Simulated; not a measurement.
# CuO2 sheet: optical absorption, part 2 of 2

A sheet has no bulk dielectric constant, so the results for CuO2 are given per area.

DFT, PBE, plane-wave PAW, default files, scalar-relativistic, independent-particle optical response without local fields.

So far: Starting point; Relaxation.

### 3. Ground state and bands

First the ground state: is it a metal or has it a gap?

This step: DFT, PBE, plane-wave PAW, default files, scalar-relativistic, ground state.

The cell differs from the one that the last finished run ended in (c 32.075 → 19.070 Å).

Contents of input.yaml:

```yaml
crystal:
  lattice:
    - [2.7930348982, 0.0, 0.0]
    - [0.0, 4.296594874, 0.0]
    - [0.0, 0.0, 19.07]
  atoms:
    - { symbol: Cu, position: [0.0, 0.0, 0.5450151246] }
    - { symbol: Cu, position: [0.5, 0.5, 0.4549848754] }
    - { symbol: O, position: [0.0, 0.5, 0.5215891471] }
    - { symbol: O, position: [0.0, 0.5, 0.3934065913] }
    - { symbol: O, position: [0.5, 0.0, 0.4784108529] }
    - { symbol: O, position: [0.5, 0.0, 0.6065934087] }
kpoints:
  mp_grid: { grid: [9, 6, 1] }
  band_path:
    path:
      - [0.0, 0.0, 0.0]
      - [0.5, 0.0, 0.0]
      - [0.5, 0.5, 0.0]
      - [0.0, 0.5, 0.0]
      - [0.0, 0.0, 0.0]
      - [0.5, 0.5, 0.0]
    npoints: 12
scf:
  occupations: { method: fermi_dirac, width: 0.05 }
  n_extra_bands: 10
hamiltonian:
  xc: pbe
  pseudopotentials: { kind: paw }
output:
  forces: true
  stress: true
  populations: true
  write_bands: true
```

The run is started by

```
dft run input.yaml --threads 4 --pin off --max-ram 8192MiB --backend cpu --events-out ev --progress --plain --runs-dir out
```

Numbers of over 12 decimals in the logs are rounded to 6 here.

Log:

```text
[...]
Crystal: 6 atoms, lattice volume = 228.850 Å³
Basis set: ecut = 420 eV, 4481 PW (Γ), exchange–correlation on 40×60×256 points (8 copies of the dense FFT grid, shifted against one another)
Bands: 41, of which v1, the nominal top of the filled ones, is band 31 counted from 1 (30 counted from 0)
Symmetry: 8 space group operations
[...]
k-points: 20 of 54
[...]
SCF iter   1: F=—  HF=-15510.194172 eV  |F-HF|=—  |Δ(HF+E_count)|=         —  Δρ=5.47e-3  dr2=8.35e-2  ethr=1.77e-3  ⟨swp⟩=8.4  Hψ=3888  notcnv=0  defer=15
[...]
SCF iter  10: F=-15510.189903 eV  HF=-15510.189902 eV  |F-HF|=1.48e-7  |Δ(HF+E_count)|=   5.50e-7  Δρ=2.67e-6  dr2=1.16e-8  ethr=1.61e-10  ⟨swp⟩=16.3  Hψ=4050  notcnv=0
SCF 1 converged in 10 iterations: F = -15510.189903 eV  dr2 = 1.16e-8
[...]
NSCF: frozen V_eff on 61 k-points
SCF converged after 10 iterations
Free energy (F): -15510.189903 eV
[...]
Internal energy: -15510.139522 eV  (E = F + TS)
E sigma→0 (E₀):  -15510.164712 eV
Entropy (-TS):   -0.050380 eV (-8.397 meV/atom)
Fermi energy:    -3.985964 eV
[...]
--- Forces (eV/Å), atoms counted from 1 ---
  atom   1  Cu     0.00000000     0.00000000     0.00247360
  atom   2  Cu     0.00000000     0.00000000    -0.00247360
  atom   3  O      0.00000000     0.00000000     0.00008603
  atom   4  O      0.00000000     0.00000000     0.00073880
  atom   5  O      0.00000000     0.00000000    -0.00008603
  atom   6  O      0.00000000     0.00000000    -0.00073880
  max |Σ_I F_I| component: 0.00e0 eV/Å
--- Stress (GPa, compression-positive) ---
        0.000061       0.000000       0.000000
        0.000000      -0.004615       0.000000
        0.000000       0.000000       0.001401
  P = ⅓ Tr σ = -0.0011 GPa (-0.011 kbar)
--- Band table (eV; the first three rows and the last of 20) ---
  k-point 0: bands = [... 27 lower, -5.2200, -4.9111, -4.5461, -4.5314, -4.0051, -2.4754, -2.3327, 2.5266, ... 6 higher]
  k-point 1: bands = [... 27 lower, -5.1582, -4.6999, -4.5234, -4.1183, -3.9712, -2.4597, -2.3372, 2.8767, ... 6 higher]
  k-point 2: bands = [... 27 lower, -5.2674, -4.6925, -4.5453, -3.8271, -3.6239, -2.4219, -2.3523, 3.8129, ... 6 higher]
  k-point 19: bands = [... 27 lower, -6.4954, -4.3032, -4.3032, -3.5870, -3.5870, -3.0159, -3.0159, 6.3381, ... 6 higher]
--- Löwdin populations: 6 sites ---
  site symbol       q [e]
     0     Cu     17.5622
     1     Cu     17.5622
     2      O      6.6989
     3      O      6.5611
     4      O      6.6989
     5      O      6.5611
  spilling = 0.005737 (of n_electrons = 62.000000)
```

Wall time 8.2 s (4 threads of Arm Neoverse V1, shared host); peak memory 0.69 GiB.

This run has no spin polarisation, although Cu can carry a moment.

Read-outs, printed or worked out from the files:

```
free energy         : -15510.1899 eV
Fermi energy        : -3.986 eV
electrons           : 62
symmetry operations : 8
gap on the path     : 0 eV
```

There are states at the Fermi level within the smearing, so the occupations stay smeared and the carriers get a Drude term.

Electronic bands along the path, in eV, zero at the Fermi level; # counts the bands kept:

```tsv
point	#16	#17	#18	#19	#20	#21	#22	#23
Γ	-1.23	-0.93	-0.56	-0.55	-0.02	1.51	1.65	6.51
halfway	-1.68	-1.09	-0.91	-0.20	-0.15	0.72	0.82	8.25
X	-1.94	-1.66	-1.66	-0.08	-0.08	1.04	1.04	10.91
halfway	-2.75	-0.57	-0.57	-0.03	-0.03	1.04	1.04	10.74
S	-2.77	-0.31	-0.31	0.42	0.42	0.99	0.99	10.32
halfway	-1.30	-0.57	-0.57	0.26	0.26	0.81	0.81	9.96
Y	-1.54	-0.64	-0.64	0.37	0.37	1.60	1.60	9.05
halfway	-1.21	-0.72	-0.54	0.07	0.18	1.54	1.64	7.27
Γ	-1.23	-0.93	-0.56	-0.55	-0.02	1.51	1.65	6.51
halfway	-1.21	-0.80	-0.57	-0.13	0.07	0.77	0.83	8.70
S	-2.77	-0.31	-0.31	0.42	0.42	0.99	0.99	10.32
```

### 4. Spectrum

The spectrum is a sum over vertical transitions between filled and empty bands at the fixed density, so many empty bands are needed.

This step: DFT, PBE, plane-wave PAW, default files, scalar-relativistic, independent-particle optical response without local fields.

input.yaml, the sections that differ from step 3:

```yaml
kpoints:
  mp_grid: { grid: [12, 8, 1] }
scf:
  occupations: { method: fermi_dirac, width: 0.1 }
output:
  optics:
    e_range: [0, 12]
    de: 0.05
    sigma: 0.1
    drude_damping: 0.03
    nscf_kmesh: { grid: [18, 12, 1] }
    bands: { spectra_wanted_up_to: 12 }
# crystal, hamiltonian: as in step 3
```

Log:

```text
[...]
Crystal: 6 atoms, lattice volume = 228.850 Å³
Basis set: ecut = 420 eV, 4481 PW (Γ)
Bands: 38, of which v1, the nominal top of the filled ones, is band 31 counted from 1 (30 counted from 0)
Symmetry: 8 space group operations
[...]
k-points: 35 of 96
[...]
SCF iter   1: F=—  HF=-15510.264707 eV  |F-HF|=—  |Δ(HF+E_count)|=         —  Δρ=6.99e-3  dr2=1.48e-1  ethr=1.77e-3  ⟨swp⟩=8.5  Hψ=6363  notcnv=0
[...]
SCF iter  13: F=-15510.258106 eV  HF=-15510.258106 eV  |F-HF|=9.09e-12  |Δ(HF+E_count)|=  4.18e-11  Δρ=3.47e-8  dr2=1.78e-12  ethr=1.00e-12  ⟨swp⟩=4.3  Hψ=3219  notcnv=0
SCF 1 converged in 13 iterations: F = -15510.258106 eV  dr2 = 1.78e-12
[...]
WARN: output.optics: on 10 of the rows wanted, those up to 12.000 eV, the energy-loss function is not bounded in the bands left out, and is left empty along some axis. In full: what the bands over the 64 summed would add to eps1, eps2 and the energy-loss function is held between a lower and an upper bound (17 Lanczos steps). eps1, eps2 and their loss function (loss_summed_bands) are given on every row as the summed b [...]
SCF converged after 13 iterations
Free energy (F): -15510.258106 eV
[...]
Internal energy: -15510.084525 eV  (E = F + TS)
E sigma→0 (E₀):  -15510.171316 eV
Entropy (-TS):   -0.173581 eV (-28.930 meV/atom)
Fermi energy:    -3.946251 eV
[...]
--- Band table (eV; the first three rows and the last of 35) ---
  k-point 0: bands = [... 27 lower, -5.2119, -4.9039, -4.5456, -4.5280, -4.0028, -2.4675, -2.3257, 2.5304, ... 3 higher]
  k-point 1: bands = [... 27 lower, -5.1478, -4.7084, -4.5224, -4.2850, -3.9845, -2.4585, -2.3281, 2.7297, ... 3 higher]
  k-point 2: bands = [... 27 lower, -5.1890, -4.7031, -4.5245, -3.9104, -3.7959, -2.4347, -2.3360, 3.2902, ... 3 higher]
  k-point 34: bands = [... 27 lower, -6.7478, -4.2999, -4.2999, -3.5473, -3.5473, -2.9872, -2.9872, 6.3453, ... 3 higher]
```

Run time: 1.9 min. Hardware: 4 threads; peak memory 1.9 GiB; 6.9 min of CPU time.

This step gave:

| Quantity | Value |
| --- | --- |
| strongest absorbance peak | 2.020 eV |
| peak absorbance | 21.28 % |
| bands summed | 64 |
| spectra valid up to | 17.48 eV |
| program's estimate of the k-sum error in Im epsilon | 0.06 % |
| electrons in the f-sum | 17.19 |

The absorbance of the free sheet has structure finer than the step of the table below, so its rows give means over 0.5 eV, whole bins alone (the curve runs from 0.3 to 12 eV). Peaks (eV: height): E ∥ x 0.75: 6.24, 1.55: 19.6, 2.00: 21.1, 2.75: 16.0, 10.70: 5.75; E ∥ y 0.70: 14.7, 2.00: 6.18, 11.05: 4.54.

Absorbance of the free sheet against photon energy; means over each step:

```tsv
photon energy (eV)	E ∥ x (%)	E ∥ y (%)
1.0	2.73	5.44
1.5	11.8	2.29
2.0	16.9	4.34
2.5	10.5	1.52
3.0	10.9	1.19
3.5	5.93	0.799
4.0	4.69	0.738
4.5	1.55	0.862
5.0	1.11	0.579
5.5	1.06	0.568
6.0	2.06	0.642
6.5	1.91	0.216
7.0	1.09	1.40
7.5	0.367	1.70
8.0	2.11	1.75
8.5	2.06	1.88
9.0	1.81	1.92
9.5	2.04	2.43
10.0	2.52	2.51
10.5	4.30	3.46
11.0	3.98	4.40
11.5	2.84	4.14
```

The Im polarisability per area has structure finer than the step of the table below, so its rows give means over 0.25 eV, whole bins alone (the curve runs from 0.3 to 12 eV). Peaks (eV: height): E ∥ x 0.750: 14.0, 1.550: 25.2, 2.000: 21.4, 2.750: 11.0; E ∥ y 0.700: 39.1.

The Im polarisability per area by photon energy; means over each step:

```tsv
photon energy (eV)	E ∥ x (Å)	E ∥ y (Å)
0.50	6.89	22.3
0.75	12.0	30.4
1.00	3.68	8.26
1.25	2.78	2.06
1.50	17.9	2.69
1.75	15.3	2.78
2.00	18.9	4.46
2.25	11.1	1.88
2.50	5.87	0.879
2.75	10.1	0.751
3.00	6.22	0.644
3.25	3.64	0.419
3.50	2.78	0.350
3.75	2.38	0.397
4.00	2.10	0.276
4.25	1.06	0.302
4.50	0.460	0.281
4.75	0.456	0.265
5.00	0.372	0.170
5.25	0.229	0.148
5.50	0.259	0.165
5.75	0.577	0.163
6.00	0.599	0.195
6.25	0.343	0.101
6.50	0.467	0.0485
6.75	0.508	0.0361
7.00	0.229	0.343
7.25	0.104	0.466
7.50	0.0530	0.348
7.75	0.224	0.366
8.00	0.462	0.352
8.25	0.429	0.328
8.50	0.388	0.352
8.75	0.350	0.378
9.00	0.319	0.330
9.25	0.308	0.364
9.50	0.344	0.420
9.75	0.385	0.408
10.00	0.400	0.400
10.25	0.460	0.426
10.50	0.660	0.525
10.75	0.835	0.653
11.00	0.605	0.668
11.25	0.381	0.645
11.50	0.400	0.575
11.75	0.420	0.582
```

Table of Re polarisability per area by photon energy:

```tsv
photon energy (eV)	E ∥ x (Å)	E ∥ y (Å)
0.50	11.2	-9.21
0.75	6.32	-24.2
1.00	4.40	-19.5
1.25	13.3	-9.27
1.50	19.8	-5.75
1.75	1.99	-3.04
2.00	1.23	-3.96
2.25	-8.41	-4.55
2.50	-2.14	-3.33
2.75	-2.84	-2.32
3.00	-7.06	-2.02
3.25	-4.85	-1.66
3.50	-4.15	-1.20
3.75	-3.46	-0.993
4.00	-3.40	-0.947
4.25	-3.31	-0.529
4.50	-2.49	-0.628
4.75	-1.95	-0.486
5.00	-1.65	-0.426
5.25	-1.28	-0.247
5.50	-0.871	-0.161
5.75	-0.645	-0.100
6.00	-1.07	-0.0634
6.25	-0.732	-0.0350
6.50	-0.465	0.108
6.75	-0.773	0.275
7.00	-0.649	0.656
7.25	-0.455	0.149
7.50	-0.215	0.223
7.75	0.117	0.237
8.00	-0.0294	0.239
8.25	-0.0900	0.261
8.50	-0.0819	0.319
8.75	-0.0488	0.289
9.00	0.00835	0.305
9.25	0.0904	0.408
9.50	0.169	0.372
9.75	0.209	0.362
10.00	0.251	0.395
10.25	0.355	0.461
10.50	0.450	0.545
10.75	0.0942	0.417
11.00	-0.0869	0.362
11.25	0.107	0.295
11.50	0.236	0.247
11.75	0.317	0.309
12.00	0.456	0.262
```

### 5. What came out

```
gap on the path           : 0 eV
strongest absorbance peak : 2.02 eV
peak absorbance           : 21.3 %
```

At this level (PBE, independent particles) the CuO2 sheet is metallic or nearly so and absorbs 13.3 % of green light at normal incidence (E ∥ x). In the base run the highest peak of the absorbance, the carriers’ rise at the lowest energies apart, is 21.3 % of normally incident light, at 2.02 eV (E ∥ x, up to 12 eV). The carriers' damping of 0.03 eV is typed, not computed; it shapes the response at the lowest energies. The run has no spin polarisation; magnetic order or correlation, untested here, could change the spectrum. In the base run the cell is 19.1 Å high, and the in-plane polarisability is (ε − 1) times that height over 4π; a run in another cell uses its own height. The Fermi-Dirac width of 0.1 eV acts as an electron temperature of 1200 K in the carriers' term.

[Logs are printed without paths, hosts, clocks, repeated set-up lines and the standing remarks that a program may print on its own settings, such as how far it seeks lower states.]

[Hosts, paths, dates, database ids (printed as entryN), source tags and the programs' standing remarks are cut or masked in the printed files.]
